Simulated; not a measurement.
# H6PbCBr3N (Pm): the dielectric response by several routes

How strongly does H6PbCBr3N (Pm) screen? Routes: perturbation theory, a sum over states and the RPA step of G0W0.

Program: an electronic-structure code. Level of theory: linear response on r2SCAN, plane waves, PAW. Results are calculated unless marked as measured.

This is a report of a sequence of runs, with most program output left out.

### 1. Set-up

The structure is monoclinic, space group Pm (No. 6). Conventional cell: a = 6.039 Å, b = 6.060 Å, c = 6.128 Å, α = 90.00°, β = 90.07°, γ = 90.00°. H has 1 N at 1.04 Å nearest. Nearest to H lie 1 C at 1.09 Å. Nearest to H lie 1 C at 1.10 Å. Nearest to Pb lie 6 Br at 2.98 to 3.11 Å. C has 3 H at 1.09 to 1.10 Å and 1 N at 1.49 Å nearest. Farther neighbours and most contacts between anions are not listed.

As a file:

```
H Pb C Br N
1.0
     6.03853    0.00000    0.00000
     0.00000    6.05968    0.00000
    -0.00768    0.00000    6.12817
H Pb C Br N
6 1 1 3 1
Direct
  0.21826 0.86210 0.96819
  0.17779 0.00000 0.19864
  0.82510 0.85194 0.06162
  0.86934 0.00000 0.81171
  0.82510 0.14806 0.06162
  0.21826 0.13790 0.96819
  0.47527 0.50000 0.47799
  0.89731 0.00000 0.98852
  0.43003 0.50000 0.97275
  0.43485 0.00000 0.51271
  0.96654 0.50000 0.44074
  0.14061 0.00000 0.03247
```

The cell and positions are those that the Materials Project relaxed with its own functionals (PBE, PBE+U or r2SCAN), kept fixed. Spin-orbit coupling is left out unless a step names it. The default PAW set here is soft_2. Its files were made with PBE.

### 2. Response to a homogeneous field

The response to a uniform field gives ε∞, a yardstick for the screening that GW builds on its mesh.

This step: dielectric response by perturbation theory, r2SCAN, plane waves, PAW.

File input.yaml:

```yaml
crystal:
  lattice:
    - [6.038531, 0.0, 0.0]
    - [0.0, 6.05968, 0.0]
    - [-0.007679, 0.0, 6.128174]
  atoms:
    - { symbol: H, position: [0.218258, 0.862101, 0.96819] }
    - { symbol: H, position: [0.177786, 0.0, 0.198636] }
    - { symbol: H, position: [0.825095, 0.851944, 0.061619] }
    - { symbol: H, position: [0.869341, 0.0, 0.811715] }
    - { symbol: H, position: [0.825095, 0.148056, 0.061619] }
    - { symbol: H, position: [0.218258, 0.137899, 0.96819] }
    - { symbol: Pb, position: [0.475266, 0.5, 0.477994] }
    - { symbol: C, position: [0.897311, 0.0, 0.98852] }
    - { symbol: Br, position: [0.430028, 0.5, 0.972748] }
    - { symbol: Br, position: [0.434852, 0.0, 0.512708] }
    - { symbol: Br, position: [0.966538, 0.5, 0.440736] }
    - { symbol: "N", position: [0.140606, 0.0, 0.032465] }
kpoints:
  mp_grid: { grid: [4, 4, 4] }
hamiltonian:
  xc: r2scan
scf:
  occupations: { method: fixed }
dielectric: {}
```

On the command line:

```bash
$ dft run input.yaml --threads 3 --pin off --max-ram 92160MiB --backend cuda --events-out ev --progress --plain --runs-dir out --devices 1 --max-vram 13GiB  # rebuilt from the run's record
```

Run time: 96 s. Hardware: 1 × NVIDIA H100 80GB HBM3 (shared by 6 runs) with 3 threads of AMD EPYC 7R13 (Zen 3), shared host; peak memory 5.4 GiB; 3 min of CPU time.

This step gave:

```yaml
stated_error_of_eps_infinity: 0.025
```

One over ε∞ averages 0.26, near the quarter of exact exchange in PBE0.

High-frequency dielectric tensor:

```
 4.05  0.00 -0.01
 0.00  3.87  0.00
-0.01  0.00  3.77
```

Born effective charge (e), principal values of the symmetric part by kind of site:

| atom | atoms with these values | low | middle | high | mean |
| --- | --- | --- | --- | --- | --- |
| H1 | 2 | 0.13 | 0.35 | 0.86 | 0.45 |
| H2 | 1 | 0.18 | 0.32 | 0.90 | 0.47 |
| H3 | 2 | 0.03 | 0.07 | 0.14 | 0.08 |
| H4 | 1 | -0.02 | 0.08 | 0.14 | 0.07 |
| Pb7 | 1 | 3.82 | 4.00 | 4.44 | 4.09 |
| C8 | 1 | 0.07 | 0.08 | 0.63 | 0.26 |
| Br9 | 1 | -3.54 | -0.99 | -0.67 | -1.73 |
| Br10 | 1 | -3.75 | -0.89 | -0.62 | -1.75 |
| Br11 | 1 | -4.21 | -0.67 | -0.66 | -1.84 |
| N12 | 1 | -0.72 | -0.68 | -0.43 | -0.61 |

In full for C8:

```
0.62 0.00 0.06
0.00 0.07 0.00
0.08 0.00 0.09
```

### 3. Independent-particle spectrum

The independent-particle spectrum shows where the oscillator strength lies, before excitons and local fields.

This step: independent-particle optics on r2SCAN, plane waves, PAW.

input.yaml: that of step 2 with these lines changed.

```diff
@@ -24,2 +24,4 @@
   occupations: { method: fixed }
-dielectric: {}
+  n_extra_bands: 153
+output:
+  optics: { e_range: [0, 25], de: 0.1, sigma: 0.2 }
```

The job ended after 89 s (1 × NVIDIA H100 80GB HBM3 (shared by 6 runs) with 3 threads; peak memory 3.4 GiB; 2.7 min of CPU time).

Numbers from this step:

- ε∞ without local fields (xx, yy, zz): 4.195, 4.028, 3.938
- electrons in the f-sum (xx, yy, zz): 52.17, 52.38, 52.39
- bands in the explicit sum (the static value is completed to all bands): 178

The sum gives ε∞ = 4.20, 4.03 and 3.94 without local fields.

Independent particles, no local fields, Gaussian width 0.2 eV. Table of ε₂ by photon energy; read off at these points:

| photon energy (eV) | xx | yy | zz |
| --- | --- | --- | --- |
| 2.0 | 6.3e-5 | 1.2e-4 | 1.7e-4 |
| 3.0 | 2.10 | 1.44 | 1.32 |
| 3.8 | 5.85 | 3.70 | 3.37 |
| 4.0 | 5.53 | 4.11 | 3.73 |
| 4.4 | 3.89 | 5.49 | 5.17 |
| 5.0 | 2.70 | 3.11 | 3.19 |
| 6.0 | 1.56 | 1.71 | 1.65 |
| 7.0 | 1.15 | 1.60 | 1.41 |
| 8.0 | 2.45 | 2.73 | 2.47 |
| 9.0 | 2.78 | 2.54 | 2.35 |
| 10.0 | 2.40 | 2.36 | 2.48 |
| 10.6 | 2.43 | 2.88 | 2.92 |
| 10.7 | 2.47 | 2.91 | 2.79 |
| 11.0 | 2.35 | 2.45 | 2.37 |
| 12.0 | 1.74 | 1.57 | 1.85 |
| 13.0 | 1.90 | 1.42 | 1.42 |
| 13.4 | 2.20 | 1.40 | 1.59 |
| 14.0 | 1.42 | 1.21 | 1.29 |
| 15.0 | 1.16 | 1.53 | 1.66 |
| 16.0 | 1.49 | 1.14 | 1.08 |
| 17.0 | 1.24 | 1.05 | 1.04 |
| 18.0 | 0.712 | 0.865 | 0.863 |
| 19.0 | 0.572 | 0.669 | 0.584 |
| 20.0 | 0.652 | 0.666 | 0.673 |
| 21.0 | 0.480 | 0.521 | 0.504 |
| 22.0 | 0.440 | 0.485 | 0.498 |
| 23.0 | 0.314 | 0.373 | 0.371 |
| 24.0 | 0.243 | 0.282 | 0.272 |
| 25.0 | 0.190 | 0.238 | 0.235 |

The loss function has structure finer than the step of the table below, so its rows give means over 1 eV, whole bins alone (the curve runs from 0 to 25 eV). Peaks (eV: height): xx 5.4: 0.387, 19.0: 1.46, 20.8: 1.45, 22.6: 1.52; yy 5.4: 0.346, 14.2: 0.740, 19.1: 1.34, 20.4: 1.36, 22.6: 1.35; zz 5.4: 0.346, 18.8: 1.42, 20.5: 1.34, 22.7: 1.38.

Independent particles, no local fields, Gaussian width 0.2 eV. Loss function against photon energy; means over each step:

| photon energy (eV) | xx | yy | zz |
| --- | --- | --- | --- |
| 1 | 0 | 0 | 0 |
| 2 | 6.6e-4 | 0.00114 | 0.00129 |
| 3 | 0.0397 | 0.0385 | 0.0391 |
| 4 | 0.157 | 0.104 | 0.105 |
| 5 | 0.322 | 0.277 | 0.270 |
| 6 | 0.307 | 0.278 | 0.298 |
| 7 | 0.208 | 0.193 | 0.198 |
| 8 | 0.171 | 0.222 | 0.222 |
| 9 | 0.265 | 0.275 | 0.256 |
| 10 | 0.334 | 0.325 | 0.289 |
| 11 | 0.417 | 0.382 | 0.385 |
| 12 | 0.474 | 0.587 | 0.507 |
| 13 | 0.433 | 0.619 | 0.576 |
| 14 | 0.631 | 0.704 | 0.636 |
| 15 | 0.693 | 0.604 | 0.597 |
| 16 | 0.653 | 0.749 | 0.803 |
| 17 | 0.835 | 0.886 | 0.891 |
| 18 | 1.33 | 1.03 | 1.11 |
| 19 | 1.37 | 1.24 | 1.31 |
| 20 | 1.26 | 1.22 | 1.17 |
| 21 | 1.41 | 1.27 | 1.26 |
| 22 | 1.31 | 1.21 | 1.19 |
| 23 | 1.32 | 1.27 | 1.31 |
| 24 | 0.890 | 0.952 | 0.951 |

### 4. RPA screening from the G0W0 run

Now the one-shot GW correction: screening in the RPA, then the self-energy of the levels asked for.

This step: G0W0 on r2SCAN, plane waves, PAW.

input.yaml: that of step 3 with these lines changed.

```diff
@@ -19,3 +19,3 @@
 kpoints:
-  mp_grid: { grid: [4, 4, 4] }
+  mp_grid: { grid: [2, 2, 2] }
 hamiltonian:
@@ -24,4 +24,7 @@
   occupations: { method: fixed }
-  n_extra_bands: 153
-output:
-  optics: { e_range: [0, 25], de: 0.1, sigma: 0.2 }
+gw:
+  n_empty_bands: 935
+  ecut_chi: 150.0
+  qp_bands: [v4, c4]
+  qp_kpoints: band_edges
+  screening: { model: contour_deformation }
```

Run time: 32 s. Hardware: 1 × NVIDIA H100 80GB HBM3 (shared by 6 runs) with 3 threads; peak memory 3.1 GiB.

This step gave:

| Property | Result |
| --- | --- |
| bands summed | 960 |
| RPA ε∞ on this mesh (eigenvalues) | 4.966, 5.257, 5.889 |
| plane waves in the screening matrix | 933 |
| G0W0 gap on the mesh | 3.506 eV |
| k of the valence top | -0.5, -0.5, -0.5 |
| k of the conduction bottom | -0.5, -0.5, -0.5 |
| starting gap on the mesh | 2.420 eV |
| least direct G0W0 gap on the computed points | 3.506 eV |

The gap on the mesh goes from 2.42 eV to 3.51 eV, a correction of +1.09 eV. Between the two edge states, bare exchange in place of the xc potential would open the gap by 5.96 eV, and correlation takes back 4.88 eV.

Mean over the mesh in bins of 0.25 1/Å. Static inverse dielectric function, diagonal against length of q+G:

| length of q+G (Å⁻¹) | static inverse dielectric function, diagonal |
| --- | --- |
| 0.52 | 0.422 |
| 0.73 | 0.456 |
| 0.96 | 0.528 |
| 1.21 | 0.582 |
| 1.54 | 0.662 |
| 1.76 | 0.708 |
| 1.97 | 0.749 |
| 2.23 | 0.793 |
| 2.50 | 0.828 |
| 2.74 | 0.854 |
| 3.03 | 0.879 |
| 3.27 | 0.898 |
| 3.49 | 0.912 |
| 3.74 | 0.926 |
| 4.00 | 0.938 |
| 4.24 | 0.948 |
| 4.49 | 0.957 |
| 4.75 | 0.964 |
| 4.98 | 0.970 |
| 5.24 | 0.976 |
| 5.50 | 0.980 |
| 5.76 | 0.984 |
| 6.00 | 0.987 |
| 6.21 | 0.990 |

### 5. The values together

Times are wall times on 1 × NVIDIA H100 80GB HBM3 (shared by 6 runs) with 3 threads of AMD EPYC 7R13 (Zen 3), shared host, good to a factor of about two.

| method | mesh | ε∞, low | middle | high | mean | time |
| --- | --- | --- | --- | --- | --- | --- |
| perturbation theory (local fields and xc kernel) | 4×4×4 (response on 512 points) | 3.77 | 3.87 | 4.05 | 3.90 | 96 s |
| sum over states (no local fields) | 4×4×4 | 3.94 | 4.03 | 4.20 | 4.05 | 89 s |
| RPA with local fields, on the GW mesh | 2×2×2 | 4.97 | 5.26 | 5.89 | 5.37 | 32 s |

### 6. Summary of results

| Item | Value |
| --- | --- |
| perturbation theory (local fields and xc kernel) | 3.77, 3.87, 4.05 |
| sum over states (no local fields) | 3.94, 4.03, 4.20 |
| RPA with local fields, on the GW mesh | 4.97, 5.26, 5.89 |

Mean Born effective charge: H1 0.45, H2 0.47, H3 0.08, H4 0.07, Pb7 4.09, C8 0.26 e. The most distinct maxima of the ε₂ (xx) lie at 3.8 and 8.9 eV, the highest at 3.8 eV. Distinct peaks of the loss function (xx) stand at 5.4, 19.0, 20.8 and 22.6 eV; the one at 22.6 eV is strongest. The sum without local fields gives 4.05 in the mean against 3.90 by perturbation theory; local fields lower ε∞ and the xc kernel gives part of it back, though the sum also carries the error of its own mesh. The RPA values on the 2×2×2 mesh average 1.38 times those of perturbation theory (means 5.37 and 3.90, which can hide unlike anisotropies). Without the xc kernel RPA should lie a little lower; it lies higher here. Perturbation theory sums its response on a denser mesh of its own, so the coarser sum of the GW run is the likely cause. Ions are clamped, so the lattice part of the static constant is not in these numbers.

[Paths, hosts, dates, memory and timing lines, banners, echoed tables and standing remarks are left out of the program output.]

[Logs are printed without paths, hosts, clocks, repeated set-up lines and the standing remarks that a program may print on its own settings, such as how far it seeks lower states.]

[Runs of the session that timed out or met a known fault of the program may be left out.]

[Cells called generated may have been cut or substituted from an entry of the Crystallography Open Database or the Materials Project.]

[Hosts, paths, dates, database ids (printed as entryN), source tags and the programs' standing remarks are cut or masked in the printed files.]
